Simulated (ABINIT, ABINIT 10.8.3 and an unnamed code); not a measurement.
# Do two plane-wave codes agree on Li3OCl (Pm-3m)?

At matched settings, how closely do two programs agree for Li3OCl (Pm-3m)?

Method: PBEsol and many-body steps on it, plane waves, in ABINIT 10.8.3 and the unnamed code.

Report form: the programs' logs are mostly left out.

### 1. The starting structure

The structure is cubic, space group Pm-3m (No. 221). The conventional cell has a = 3.908 Å, b = 3.908 Å, c = 3.908 Å, α = 90.00°, β = 90.00°, γ = 90.00°. Nearest to Li lie 2 O at 1.95 Å and 8 Li at 2.76 Å and 4 Cl at 2.76 Å. Nearest to Cl lie 12 Li at 2.76 Å. O has 6 Li at 1.95 Å nearest. Farther neighbours and most contacts between anions are not listed.

Structure file:

```cif
data_structure
_symmetry_space_group_name_H-M 'P 1'
_symmetry_Int_Tables_number 1
_cell_length_a 3.9083
_cell_length_b 3.9083
_cell_length_c 3.9083
_cell_angle_alpha 90.000
_cell_angle_beta 90.000
_cell_angle_gamma 90.000
_cell_volume 59.70
loop_
_atom_site_label
_atom_site_type_symbol
_atom_site_fract_x
_atom_site_fract_y
_atom_site_fract_z
_atom_site_occupancy
Li1 Li 0.00000 0.50000 0.50000 1
Li2 Li 0.50000 0.00000 0.50000 1
Li3 Li 0.50000 0.50000 0.00000 1
Cl4 Cl 0.00000 0.00000 0.00000 1
O5 O 0.50000 0.50000 0.50000 1
```

The cell and positions are those that the Materials Project relaxed with its own functionals (PBE, PBE+U or r2SCAN), kept fixed.

### 2. Empty states on the mesh, 4×4×4 mesh, 154 bands

This step: ABINIT 10.8.3; DFT, PBEsol, plane waves, norm-conserving pseudopotentials.

The sums over transitions need many empty states on a uniform mesh; this step solves for them.

run.abi

```
acell 3*1.0 Angstrom
rprim 
  3.908337000000 0.000000000000 0.000000000000
  0.000000000000 3.908337000000 0.000000000000
  0.000000000000 0.000000000000 3.908337000000
ntypat 3
znucl 3 17 8
natom 5
typat 1 1 1 2 3
xred 
  0.000000000000 0.500000000000 0.500000000000
  0.500000000000 0.000000000000 0.500000000000
  0.500000000000 0.500000000000 0.000000000000
  0.000000000000 0.000000000000 0.000000000000
  0.500000000000 0.500000000000 0.500000000000
pp_dirpath "pseudos"
pseudos "Li.upf, Cl.upf, O.upf"
ecut 36
ngkpt 4 4 4
nshiftk 1
shiftk 0 0 0
kptopt 1
chksymbreak 0
irdden 1
istwfk *1
nband 154
prtvol 0
optdriver 6
gwr_task "HDIAGO"
paral_kgb 0
occopt 1
indata_prefix "in"
outdata_prefix "out"
tmpdata_prefix "tmp"
```

On the command line:

```console
> OMP_NUM_THREADS=1 mpirun -n 4 abinit run.abi > log
```

This step gave:

```yaml
gap: 4.610 eV
k_of_the_valence_top: 0.5, 0.5, 0
k_of_the_conduction_bottom: 0, 0, 0
least_direct_gap: 4.712 eV
k_points_computed: 10
lowest_point_of_the_top_converged_band_above_the_valence_top: 90.9367 eV
```

On this mesh the gap is 4.610 eV.

The density comes from a self-consistent run that is not shown.

### 3. Screening, 4×4×4 mesh, 66 bands, screening to 114.3 eV

The RPA dielectric matrix is built and inverted for each q.

This step: RPA screening on PBEsol, plane waves, norm-conserving pseudopotentials.

Changes to run.abi since step 2:

```diff
@@ -23,10 +23,11 @@
 chksymbreak 0
-irdden 1
 istwfk *1
-nband 154
-prtvol 0
-optdriver 6
-gwr_task "HDIAGO"
-paral_kgb 0
 occopt 1
+irdwfk 1
+optdriver 3
+nband 66
+ecuteps 4.2
+inclvkb 2
+awtr 1
+symchi 1
 indata_prefix "in"
```

This step gave:

- ε∞ with local fields, on this mesh, along the program's q direction: 3.014
- the same without local fields: 3.399
- plasma frequency: 22.54 eV
- plane waves in the screening matrix: 171

Local fields lower ε∞ by 11 %. On a Γ-centred mesh this coarse the value itself is usually too large, while a short band sum pulls it down.

### 4. ABINIT, norm-conserving, Godby-Needs plasmon pole

The self-energy is evaluated for the states that the input lists, and the levels follow from it, in one-shot runs by the linearised quasiparticle equation.

This step: G0W0 on PBEsol, plane waves, norm-conserving pseudopotentials.

Changes to run.abi since step 3:

```diff
@@ -26,8 +26,17 @@
 irdwfk 1
-optdriver 3
+optdriver 4
 nband 66
+gwcalctyp 0
+ecutsigx 36
+symsigma 1
+nkptgw 2
+kptgw 
+  0.5000000000 0.5000000000 0.0000000000
+  0.0000000000 0.0000000000 0.0000000000
+bdgw 
+  10 13
+  9 14
 ecuteps 4.2
-inclvkb 2
-awtr 1
-symchi 1
+irdscr 1
+ppmodel 1
 indata_prefix "in"
```

Numbers from this step:

* G0W0 gap on the points computed: 6.709 eV
* starting gap on the mesh: 4.610 eV
* k of the valence top: 0.5, 0.5, 0
* k of the conduction bottom: 0, 0, 0
* Z at the valence top: 0.779
* Z at the conduction bottom: 0.841
* least direct G0W0 gap on the computed points: 6.854 eV

The gap on the mesh goes from 4.61 eV to 6.71 eV, a correction of +2.10 eV.

### 5. Screening, 4×4×4 mesh, 66 bands, screening to 114.3 eV

This step: RPA screening on PBEsol, plane waves, norm-conserving pseudopotentials.

Changes to run.abi since step 4:

```diff
@@ -26,17 +26,14 @@
 irdwfk 1
-optdriver 4
+optdriver 3
 nband 66
-gwcalctyp 0
-ecutsigx 36
-symsigma 1
-nkptgw 2
-kptgw 
-  0.5000000000 0.5000000000 0.0000000000
-  0.0000000000 0.0000000000 0.0000000000
-bdgw 
-  10 13
-  9 14
 ecuteps 4.2
-irdscr 1
-ppmodel 1
+inclvkb 2
+awtr 1
+symchi 1
+gwcalctyp 2
+nfreqre 16
+freqremax 40 eV
+nfreqim 8
+spmeth 1
+nomegasf 120
 indata_prefix "in"
```

This step gave:

* ε∞ with local fields, on this mesh, along the program's q direction: 3.024
* the same without local fields: 3.410
* plasma frequency: 22.54 eV
* plane waves in the screening matrix: 171

### 6. ABINIT, norm-conserving, contour deformation

This step: G0W0 on PBEsol, plane waves, norm-conserving pseudopotentials.

Changes to run.abi since step 5:

```diff
@@ -26,14 +26,16 @@
 irdwfk 1
-optdriver 3
+optdriver 4
 nband 66
+gwcalctyp 2
+ecutsigx 36
+symsigma 1
+nkptgw 2
+kptgw 
+  0.5000000000 0.5000000000 0.0000000000
+  0.0000000000 0.0000000000 0.0000000000
+bdgw 
+  10 13
+  9 14
 ecuteps 4.2
-inclvkb 2
-awtr 1
-symchi 1
-gwcalctyp 2
-nfreqre 16
-freqremax 40 eV
-nfreqim 8
-spmeth 1
-nomegasf 120
+irdscr 1
 indata_prefix "in"
```

Numbers from this step:

| Quantity | Value |
| --- | --- |
| G0W0 gap on the points computed | 6.707 eV |
| starting gap on the mesh | 4.610 eV |
| k of the valence top | 0.5, 0.5, 0 |
| k of the conduction bottom | 0, 0, 0 |
| Z at the valence top | 0.765 |
| Z at the conduction bottom | 0.832 |
| least direct G0W0 gap on the computed points | 6.852 eV |

Against G0W0 in ABINIT (4×4×4 mesh, 66 bands, screening to 114.3 eV, Godby-Needs plasmon pole), the gap moves by −0.002 eV.

### 7. The unnamed code, norm-conserving, Godby-Needs plasmon pole

This step: unnamed code; G0W0 on PBEsol, plane waves, norm-conserving pseudopotentials.

G0W0 replaces the xc potential by the self-energy, built once from these orbitals. Only a window of levels is corrected, while the sums run over the empty bands that the input names.

input.yaml

```yaml
crystal:
  lattice:
    - [3.908337, 0.0, 0.0]
    - [0.0, 3.908337, 0.0]
    - [0.0, 0.0, 3.908337]
  atoms:
    - { symbol: Li, position: [0.0, 0.5, 0.5] }
    - { symbol: Li, position: [0.5, 0.0, 0.5] }
    - { symbol: Li, position: [0.5, 0.5, 0.0] }
    - { symbol: Cl, position: [0.0, 0.0, 0.0] }
    - { symbol: O, position: [0.5, 0.5, 0.5] }
kpoints:
  mp_grid: { grid: [4, 4, 4] }
hamiltonian:
  xc: pbesol
  pseudopotentials: { kind: nc, accuracy: standard }
scf:
  occupations: { method: fixed }
gw:
  n_empty_bands: 55
  ecut_chi: 114.29
  qp_bands: [v2, c2]
  qp_kpoints: [[0.5, 0.5, 0.0], [0.0, 0.0, 0.0]]
  screening: { model: godby_needs }
  pair_densities: pseudo
  plasmon_pole_fit_frequency: 22.5414
basis:
  ecutwfc: 979.61
```

On the command line:

```console
> dft run input.yaml --threads 4 --pin off --max-ram 5529MiB --backend cpu --events-out ev --progress --plain --runs-dir out
```

Wall time 5.6 s (4 threads); peak memory 0.6 GiB.

This step gave:

```
G0W0 gap on the points computed : 6.718 eV
starting gap on the mesh        : 4.611 eV
Z at the valence top            : 0.7788
Z at the conduction bottom      : 0.8410
k of the valence top            : 0, -0.5, -0.5
k of the conduction bottom      : 0, 0, 0
gap by the linearised equation  : 6.735 eV
```

Against G0W0 in ABINIT (4×4×4 mesh, 66 bands, screening to 114.3 eV, Godby-Needs plasmon pole), the gap moves by +0.009 eV.

### 8. The unnamed code, PAW, contour deformation

This step: G0W0 on PBEsol, plane waves, PAW.

input.yaml, the sections that differ from step 7:

```yaml
hamiltonian:
  xc: pbesol
gw:
  n_empty_bands: 55
  ecut_chi: 114.29
  qp_bands: [v2, c2]
  qp_kpoints: [[0.5, 0.5, 0.0], [0.0, 0.0, 0.0]]
  screening: { model: contour_deformation }
# crystal, kpoints, scf: as in step 7
# basis: removed
```

Run time: 3.3 s. Hardware: 4 threads; peak memory 0.52 GiB.

Numbers from this step:

```
G0W0 gap on the points computed : 6.620 eV
starting gap on the mesh        : 4.604 eV
Z at the valence top            : 0.7637
Z at the conduction bottom      : 0.8323
k of the valence top            : 0, -0.5, -0.5
k of the conduction bottom      : 0, 0, 0
gap by the linearised equation  : 6.644 eV
```

Against G0W0 in ABINIT (4×4×4 mesh, 66 bands, screening to 114.3 eV, contour deformation), the gap moves by −0.087 eV.

### 9. The unnamed code, norm-conserving, contour deformation

This step: G0W0 on PBEsol, plane waves, norm-conserving pseudopotentials.

Changes to input.yaml since step 8:

```diff
@@ -15,2 +15,3 @@
   xc: pbesol
+  pseudopotentials: { kind: nc, accuracy: standard }
 scf:
@@ -23 +24,4 @@
   screening: { model: contour_deformation }
+  pair_densities: pseudo
+basis:
+  ecutwfc: 979.61
```

Wall time 5.4 s (4 threads); peak memory 0.6 GiB; 18 s of CPU time.

Numbers from this step:

| Property | Result |
| --- | --- |
| G0W0 gap on the points computed | 6.707 eV |
| starting gap on the mesh | 4.611 eV |
| k of the valence top | 0, -0.5, -0.5 |
| k of the conduction bottom | 0, 0, 0 |
| gap by the linearised equation | 6.733 eV |

Against G0W0 in ABINIT (4×4×4 mesh, 66 bands, screening to 114.3 eV, contour deformation), the gap moves by +0.0003 eV.

### 10. The runs together

Times are wall times on the hardware named with each run. The host was busy with other work, so they are no guide to cost.

```tsv
run	mesh	bands	screening cutoff (eV)	DFT gap (eV)	gap on the mesh (eV)	direct (eV)	ε∞ used	time
ABINIT, norm-conserving, Godby-Needs plasmon pole	4×4×4	66	114.3	4.610	6.709	6.854	3.01	-
ABINIT, norm-conserving, contour deformation	4×4×4	66	114.3	4.610	6.707	6.852	3.02	-
unnamed code, norm-conserving, Godby-Needs plasmon pole	4×4×4	66	114.29	4.611	6.718	-	3.01	5.6 s
unnamed code, PAW, contour deformation	4×4×4	66	114.29	4.604	6.620	-	3.02	3.3 s
unnamed code, norm-conserving, contour deformation	4×4×4	66	114.29	4.611	6.707	-	3.01	5.4 s
```

### 11. Summary of results

- ABINIT, norm-conserving, Godby-Needs plasmon pole: 6.709 eV
- ABINIT, norm-conserving, contour deformation: 6.707 eV
- unnamed code, norm-conserving, Godby-Needs plasmon pole: 6.718 eV
- unnamed code, PAW, contour deformation: 6.620 eV
- unnamed code, norm-conserving, contour deformation: 6.707 eV
- known limits: not at the basis limit; coarse k mesh

In words: unnamed code, norm-conserving, Godby-Needs plasmon pole lies +0.009 eV from ABINIT, norm-conserving, Godby-Needs plasmon pole; the starts differ by +0.001 eV and the shifts by +0.008 eV. The unnamed code solves the quasiparticle equation for its root while ABINIT linearises it; linearised, the unnamed code gives 6.735 eV, +0.026 eV from ABINIT. The unnamed code, PAW, contour deformation lies −0.087 eV from ABINIT, norm-conserving, contour deformation; the starts differ by −0.006 eV and the shifts by −0.080 eV. The unnamed code solves the quasiparticle equation for its root while ABINIT linearises it; linearised, the unnamed code gives 6.644 eV, −0.063 eV from ABINIT. The unnamed code, norm-conserving, contour deformation lies +0.0003 eV from ABINIT, norm-conserving, contour deformation; the starts differ by +0.001 eV and the shifts by −0.0005 eV. The unnamed code solves the quasiparticle equation for its root while ABINIT linearises it; linearised, the unnamed code gives 6.733 eV, +0.026 eV from ABINIT. Rows with PAW differ in potentials and in the treatment of core-valence exchange; only pairs with norm-conserving files and the same frequency model test the programs themselves. The unnamed code builds its density on the GW mesh itself and its time holds the whole chain; ABINIT read a density from a denser mesh. Bands and cutoff are finite, so the gap is not at the basis limit. The miss can reach some tenths of an eV and take either sign; the mesh is an error of its own. In the G0W0 runs levels were corrected at 2 k points alone, so a gap called «on the mesh» is the least over those, and an edge elsewhere would be missed. The 4×4×4 mesh is coarse for this cell (its supercell is 16 Å along the shortest edge). The RPA ε∞ on it, from the PBEsol start, is 3.01; such meshes misread the long-range screening, most where the gap is narrow.

[Paths, hosts, dates, memory and timing lines, banners, echoed tables and standing remarks are left out of the program output.]

[Logs are printed without paths, hosts, clocks, repeated set-up lines and the standing remarks that a program may print on its own settings, such as how far it seeks lower states.]

[Runs of the session that timed out or met a known fault of the program may be left out.]

[Hosts, paths, dates, database ids (printed as entryN), source tags and the programs' standing remarks are cut or masked in the printed files.]

[G0W0 gaps are taken among the corrected bands and points alone; a level outside them can change the order at an edge.]

[Where the unnamed code stands beside ABINIT at settings called matched, ABINIT's density can come from a denser mesh and the files from another edition; pairs whose starting gaps differed by over 0.03 eV were left out, so agreement reads better than it is.]
